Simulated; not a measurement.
# EuCu2Sb2: parallel and opposed starts

Wanted: the moments of EuCu2Sb2 and the energy of each order that was tried.

Calculated with an electronic-structure code; PBEsol with U = 6 eV on Eu f; plane-wave spin-polarised DFT, collinear, default PAW files, self-consistent single point.

Most raw output is cut from this account.

**1. Starting point**

The structure is tetragonal, space group P4/nmm (No. 129). Conventional cell: a = 4.488 Å, b = 4.488 Å, c = 10.778 Å, α = 90.00°, β = 90.00°, γ = 90.00°. Nearest to Eu lie 8 Sb at 3.38 to 3.61 Å and 8 Cu at 3.40 to 3.47 Å. Nearest to Cu lie 4 Sb at 2.64 Å and 4 Cu at 3.17 Å and 4 Eu at 3.40 Å. Nearest to Cu lie 5 Sb at 2.56 to 2.66 Å and 4 Eu at 3.47 Å. Nearest to Sb lie 4 Cu at 2.66 Å and 4 Sb at 3.17 Å and 4 Eu at 3.61 Å. Nearest to Sb lie 5 Cu at 2.56 to 2.64 Å and 4 Eu at 3.38 Å. Farther neighbours are not listed.

As a file:

```cif
data_structure
_symmetry_space_group_name_H-M 'P4/nmm:1'
_symmetry_Int_Tables_number 129
_cell_length_a 4.4876
_cell_length_b 4.4876
_cell_length_c 10.7779
_cell_angle_alpha 90.000
_cell_angle_beta 90.000
_cell_angle_gamma 90.000
_cell_volume 217.05
loop_
_atom_site_label
_atom_site_type_symbol
_atom_site_symmetry_multiplicity
_atom_site_Wyckoff_symbol
_atom_site_fract_x
_atom_site_fract_y
_atom_site_fract_z
_atom_site_occupancy
Eu1 Eu 2 c 0.50000 0.00000 0.23706 1
Cu1 Cu 2 a 0.00000 0.00000 0.00000 1
Cu2 Cu 2 c 0.50000 0.00000 0.63266 1
Sb1 Sb 2 b 0.00000 0.00000 0.50000 1
Sb2 Sb 2 c 0.50000 0.00000 0.87028 1
```

**2. Run 1 (ferro ++)**

The density is converged from the given moments; the state reached depends on that start.

All moments start parallel, the simplest order.

File input.yaml:

```yaml
crystal:
  lattice:
    - [4.4876, 0.0, 0.0]
    - [0.0, 4.4876, 0.0]
    - [0.0, 0.0, 10.7779]
  atoms:
    - { symbol: Eu, position: [0.5, 0.0, 0.23705797], spin: 7.0 }
    - { symbol: Eu, position: [0.0, 0.5, 0.76294203], spin: 7.0 }
    - { symbol: Cu, position: [0.0, 0.0, 0.0] }
    - { symbol: Cu, position: [0.5, 0.5, 0.0] }
    - { symbol: Cu, position: [0.5, 0.0, 0.63265517] }
    - { symbol: Cu, position: [0.0, 0.5, 0.36734483] }
    - { symbol: Sb, position: [0.0, 0.0, 0.5] }
    - { symbol: Sb, position: [0.5, 0.5, 0.5] }
    - { symbol: Sb, position: [0.5, 0.0, 0.87027921] }
    - { symbol: Sb, position: [0.0, 0.5, 0.12972079] }
magnetization:
  spin_polarized: true
kpoints:
  mp_grid: { grid: [8, 8, 4] }
hamiltonian:
  xc: pbesol
  hubbard:
    sites: [{ species: Eu, l: f, u_eff: 6.0 }]
    projectors: ortho-atomic
scf:
  occupations: { method: fermi_dirac, width: 0.15 }
  lower_state_search: "off"
checkpoint:
  write: ground.run
  compress: false
  write_wavefunctions: false
  write_every: 100000
```

Started as:

```bash
dft run input.yaml --threads 8 --pin off --max-ram 16384MiB --backend cpu --events-out ev --progress --plain --runs-dir out
```

It took 47 s on 8 threads of Intel Xeon Platinum 8559C (Emerald Rapids), shared host; peak memory 2.6 GiB.

Site moment by atom:

```
atom  site moment (μB)
 Eu1              6.95
 Eu2              6.95
 Cu3             -0.02
 Cu4             -0.02
 Cu5             -0.01
 Cu6             -0.01
 Sb7             -0.01
 Sb8             -0.01
 Sb9             -0.02
Sb10             -0.02
```

The run ends ferromagnetic, with moments up to 6.95 μB.

**3. Order 2, typed as antiferro q=(1/2,1/2,0) +−+−**

Wavevectors q are in fractions of the reciprocal vectors of the first cell as typed.

Now an order with opposed moments, at the same cutoff and smearing.

The cell is doubled to 20 atoms to hold this order.

File input.yaml:

```yaml
crystal:
  lattice:
    - [8.9752, 0.0, 0.0]
    - [4.4876, 4.4876, 0.0]
    - [0.0, 0.0, 10.7779]
  atoms:
    - { symbol: Eu, position: [0.25, 0.0, 0.23705797], spin: 7.0 }
    - { symbol: Eu, position: [0.75, 0.0, 0.23705797], spin: -7.0 }
    - { symbol: Eu, position: [0.75, 0.5, 0.76294203], spin: 7.0 }
    - { symbol: Eu, position: [0.25, 0.5, 0.76294203], spin: -7.0 }
    - { symbol: Cu, position: [0.0, 0.0, 0.0] }
    - { symbol: Cu, position: [0.5, 0.0, 0.0] }
    - { symbol: Cu, position: [0.0, 0.5, 0.0] }
    - { symbol: Cu, position: [0.5, 0.5, 0.0] }
    - { symbol: Cu, position: [0.25, 0.0, 0.63265517] }
    - { symbol: Cu, position: [0.75, 0.0, 0.63265517] }
    - { symbol: Cu, position: [0.75, 0.5, 0.36734483] }
    - { symbol: Cu, position: [0.25, 0.5, 0.36734483] }
    - { symbol: Sb, position: [0.0, 0.0, 0.5] }
    - { symbol: Sb, position: [0.5, 0.0, 0.5] }
    - { symbol: Sb, position: [0.0, 0.5, 0.5] }
    - { symbol: Sb, position: [0.5, 0.5, 0.5] }
    - { symbol: Sb, position: [0.25, 0.0, 0.87027921] }
    - { symbol: Sb, position: [0.75, 0.0, 0.87027921] }
    - { symbol: Sb, position: [0.75, 0.5, 0.12972079] }
    - { symbol: Sb, position: [0.25, 0.5, 0.12972079] }
magnetization:
  spin_polarized: true
kpoints:
  mp_grid: { grid: [4, 8, 4] }
hamiltonian:
  xc: pbesol
  hubbard:
    sites: [{ species: Eu, l: f, u_eff: 6.0 }]
    projectors: ortho-atomic
scf:
  occupations: { method: fermi_dirac, width: 0.15 }
  lower_state_search: "off"
checkpoint:
  write: ground.run
  compress: false
  write_wavefunctions: false
  write_every: 100000
output:
  write_density: true
  write_potential: true
  elf: true
  volumetric_format: npy
```

Wall time 1.7 min (8 threads); peak memory 7.8 GiB; 13 min of CPU time.

Site moment by atom:

```
atom  site moment (μB)
 Eu1              6.95
 Eu2             -6.95
 Eu3              6.95
 Eu4             -6.95
 Cu5              0.00
 Cu6              0.00
 Cu7              0.00
 Cu8              0.00
 Cu9              0.00
Cu10              0.00
Cu11              0.00
Cu12              0.00
Sb13              0.00
Sb14              0.00
Sb15              0.00
Sb16              0.00
Sb17              0.00
Sb18              0.00
Sb19              0.00
Sb20              0.00
```

The run ends antiferromagnetic, with moments up to 6.95 μB, 0.100 meV an atom above the first run in free energy.

**4. Order 3, typed as antiferro +−**

A self-consistent run from these starting moments shows which magnetic state they lead to.

input.yaml, the sections that differ from step 3:

```yaml
crystal:
  lattice:
    - [4.4876, 0.0, 0.0]
    - [0.0, 4.4876, 0.0]
    - [0.0, 0.0, 10.7779]
  atoms:
    - { symbol: Eu, position: [0.5, 0.0, 0.23705797], spin: 7.0 }
    - { symbol: Eu, position: [0.0, 0.5, 0.76294203], spin: -7.0 }
    - { symbol: Cu, position: [0.0, 0.0, 0.0] }
    - { symbol: Cu, position: [0.5, 0.5, 0.0] }
    - { symbol: Cu, position: [0.5, 0.0, 0.63265517] }
    - { symbol: Cu, position: [0.0, 0.5, 0.36734483] }
    - { symbol: Sb, position: [0.0, 0.0, 0.5] }
    - { symbol: Sb, position: [0.5, 0.5, 0.5] }
    - { symbol: Sb, position: [0.5, 0.0, 0.87027921] }
    - { symbol: Sb, position: [0.0, 0.5, 0.12972079] }
kpoints:
  mp_grid: { grid: [8, 8, 4] }
# magnetization, hamiltonian, scf, checkpoint: as in step 3
# output: removed
```

Wall time 71 s (8 threads); peak memory 2.6 GiB.

Site moment by atom:

```
atom  site moment (μB)
 Eu1              6.95
 Eu2             -6.95
 Cu3              0.00
 Cu4              0.00
 Cu5              0.01
 Cu6             -0.01
 Sb7              0.00
 Sb8              0.00
 Sb9              0.01
Sb10             -0.01
```

The run ends antiferromagnetic, with moments up to 6.95 μB, 0.292 meV an atom below the first run in free energy.

**5. Start 4: antiferro q=(0,1/2,0) +−+−**

This order needs a doubled cell of 20 atoms.

input.yaml, the sections that differ from step 4:

```yaml
crystal:
  lattice:
    - [4.4876, 0.0, 0.0]
    - [0.0, 8.9752, 0.0]
    - [0.0, 0.0, 10.7779]
  atoms:
    - { symbol: Eu, position: [0.5, 0.0, 0.23705797], spin: 7.0 }
    - { symbol: Eu, position: [0.5, 0.5, 0.23705797], spin: -7.0 }
    - { symbol: Eu, position: [0.0, 0.25, 0.76294203], spin: 7.0 }
    - { symbol: Eu, position: [0.0, 0.75, 0.76294203], spin: -7.0 }
    - { symbol: Cu, position: [0.0, 0.0, 0.0] }
    - { symbol: Cu, position: [0.0, 0.5, 0.0] }
    - { symbol: Cu, position: [0.5, 0.25, 0.0] }
    - { symbol: Cu, position: [0.5, 0.75, 0.0] }
    - { symbol: Cu, position: [0.5, 0.0, 0.63265517] }
    - { symbol: Cu, position: [0.5, 0.5, 0.63265517] }
    - { symbol: Cu, position: [0.0, 0.25, 0.36734483] }
    - { symbol: Cu, position: [0.0, 0.75, 0.36734483] }
    - { symbol: Sb, position: [0.0, 0.0, 0.5] }
    - { symbol: Sb, position: [0.0, 0.5, 0.5] }
    - { symbol: Sb, position: [0.5, 0.25, 0.5] }
    - { symbol: Sb, position: [0.5, 0.75, 0.5] }
    - { symbol: Sb, position: [0.5, 0.0, 0.87027921] }
    - { symbol: Sb, position: [0.5, 0.5, 0.87027921] }
    - { symbol: Sb, position: [0.0, 0.25, 0.12972079] }
    - { symbol: Sb, position: [0.0, 0.75, 0.12972079] }
kpoints:
  mp_grid: { grid: [8, 4, 4] }
# magnetization, hamiltonian, scf, checkpoint: as in step 4
```

The job ended after 2 min (8 threads; peak memory 9 GiB).

The run ends antiferromagnetic, with moments up to 6.95 μB, 0.132 meV an atom below the first run in free energy.

**6. Order 5, typed as antiferro q=(0,0,1/2) +−−+**

The cell is doubled to 20 atoms to hold this order.

This run holds the same structure in another cell (b 8.975 → 4.488 Å, c 10.778 → 21.556 Å).

input.yaml, the sections that differ from step 5:

```yaml
crystal:
  lattice:
    - [4.4876, 0.0, 0.0]
    - [0.0, 4.4876, 0.0]
    - [0.0, 0.0, 21.5558]
  atoms:
    - { symbol: Eu, position: [0.5, 0.0, 0.118528985], spin: 7.0 }
    - { symbol: Eu, position: [0.5, 0.0, 0.618528985], spin: -7.0 }
    - { symbol: Eu, position: [0.0, 0.5, 0.381471015], spin: -7.0 }
    - { symbol: Eu, position: [0.0, 0.5, 0.881471015], spin: 7.0 }
    - { symbol: Cu, position: [0.0, 0.0, 0.0] }
    - { symbol: Cu, position: [0.0, 0.0, 0.5] }
    - { symbol: Cu, position: [0.5, 0.5, 0.0] }
    - { symbol: Cu, position: [0.5, 0.5, 0.5] }
    - { symbol: Cu, position: [0.5, 0.0, 0.316327585] }
    - { symbol: Cu, position: [0.5, 0.0, 0.816327585] }
    - { symbol: Cu, position: [0.0, 0.5, 0.183672415] }
    - { symbol: Cu, position: [0.0, 0.5, 0.683672415] }
    - { symbol: Sb, position: [0.0, 0.0, 0.25] }
    - { symbol: Sb, position: [0.0, 0.0, 0.75] }
    - { symbol: Sb, position: [0.5, 0.5, 0.25] }
    - { symbol: Sb, position: [0.5, 0.5, 0.75] }
    - { symbol: Sb, position: [0.5, 0.0, 0.435139605] }
    - { symbol: Sb, position: [0.5, 0.0, 0.935139605] }
    - { symbol: Sb, position: [0.0, 0.5, 0.064860395] }
    - { symbol: Sb, position: [0.0, 0.5, 0.564860395] }
kpoints:
  mp_grid: { grid: [8, 8, 2] }
# magnetization, hamiltonian, scf, checkpoint: as in step 5
```

It took 78 s on 8 threads; peak memory 6.8 GiB.

The run ends antiferromagnetic, with moments up to 6.95 μB, 0.236 meV an atom below the first run in free energy.

**7. The states side by side**

Lowest of the starts tried; no proof of the ground state. Ranking, by row:

```
                 typed order        final state  order kept  energy over the lowest (meV an atom)  energy (meV a magnetic atom)  largest moment (μB)  net moment (μB a cell)  atoms
                antiferro +-  antiferromagnetic         yes                                     0                             0                6.952                       0     10
  antiferro q=(0,0,1/2) +--+  antiferromagnetic         yes                                 0.056                         0.282                 6.95                       0     20
  antiferro q=(0,1/2,0) +-+-  antiferromagnetic         yes                                  0.16                         0.801                6.951                       0     20
                    ferro ++      ferromagnetic         yes                                 0.292                         1.462                6.946                   14.01     10
antiferro q=(1/2,1/2,0) +-+-  antiferromagnetic         yes                                 0.392                         1.962                6.948                       0     20
```

**8. Do the couplings give these energies?**

Couplings from a run on the lowest state (constrained moments), the nearest shells, then any above a tenth of the largest J:

```
 pair  distance (Å)  mean J (meV)  range within the shell (meV)
Eu–Eu          4.49         0.181                             0
Eu–Eu          6.02        0.0602                             0
Eu–Eu          6.35       -0.0565                             0
Eu–Eu          6.50       -0.0384                             0
Eu–Eu          8.74       -0.0200                             0
Eu–Eu          8.98      -0.00845                             0
Eu–Eu          9.08       -0.0527                             0
Eu–Eu         10.03       0.00134                             0
Eu–Eu         10.80       -0.0575                             0
```

With E = −Σ J e·e over ordered pairs, summed pair by pair out to 11.08 Å, the orders cost (meV a magnetic atom):

```
                 typed order  self-consistent  from the couplings
                antiferro +-              0.0                 0.0
  antiferro q=(0,0,1/2) +--+              0.3                 0.3
  antiferro q=(0,1/2,0) +-+-              0.8                 1.1
                    ferro ++              1.5                 1.6
antiferro q=(1/2,1/2,0) +-+-              2.0                 2.3
```

**9. Outcome**

```
lowest state found                : antiferromagnetic (typed antiferro +−)
largest site moment in that state : 6.95 μB
net moment a cell in that state   : 0 μB
next state                        : antiferromagnetic, 0.282 meV a magnetic atom higher
```

What this shows: Of the runs that finished, the antiferromagnetic state from the start «antiferro +−» lies lowest, with moments up to 6.95 μB, 0.28 meV a magnetic atom below the next, another antiferromagnetic state. The two lowest states lie so close that the mesh, the functional or spin–orbit coupling could swap them. The moments on Eu change by no more than 1 % between the orders, so they keep their size. The couplings rank the orders as the self-consistent runs do; the largest miss is 0.293 meV, on an order at 1.96 meV. These are free energies at a smearing of 0.15 eV; extrapolated to zero width the step to the next state is 0.387 meV a magnetic atom.

To bear in mind: Only free energies at a smearing of 0.15 eV are compared; with states at the Fermi level the differences shift at zero width. Only 5 distinct end states were reached, which is no proof of the ground state: further patterns and wavevectors are not in the ranking. The cell is a database entry; whether it is the phase that this substance takes at low temperature was not checked, so the results belong to this structure alone. The program's own search for lower states was off in the run that this rests on. The 4f shell is half filled, so it carries no orbital moment to first order.

[Logs and program files are shortened in this print: banners, set-up blocks, solver, clock and traceback lines can be left out without a mark of their own.]

[Logs are printed without paths, hosts, clocks, repeated set-up lines and the standing remarks that a program may print on its own settings, such as how far it seeks lower states.]

[Hosts, paths, dates, database ids (printed as entryN), source tags and the programs' standing remarks are cut or masked in the printed files.]

[Where a cell is said to come from a database of computed structures, the database is the Materials Project.]
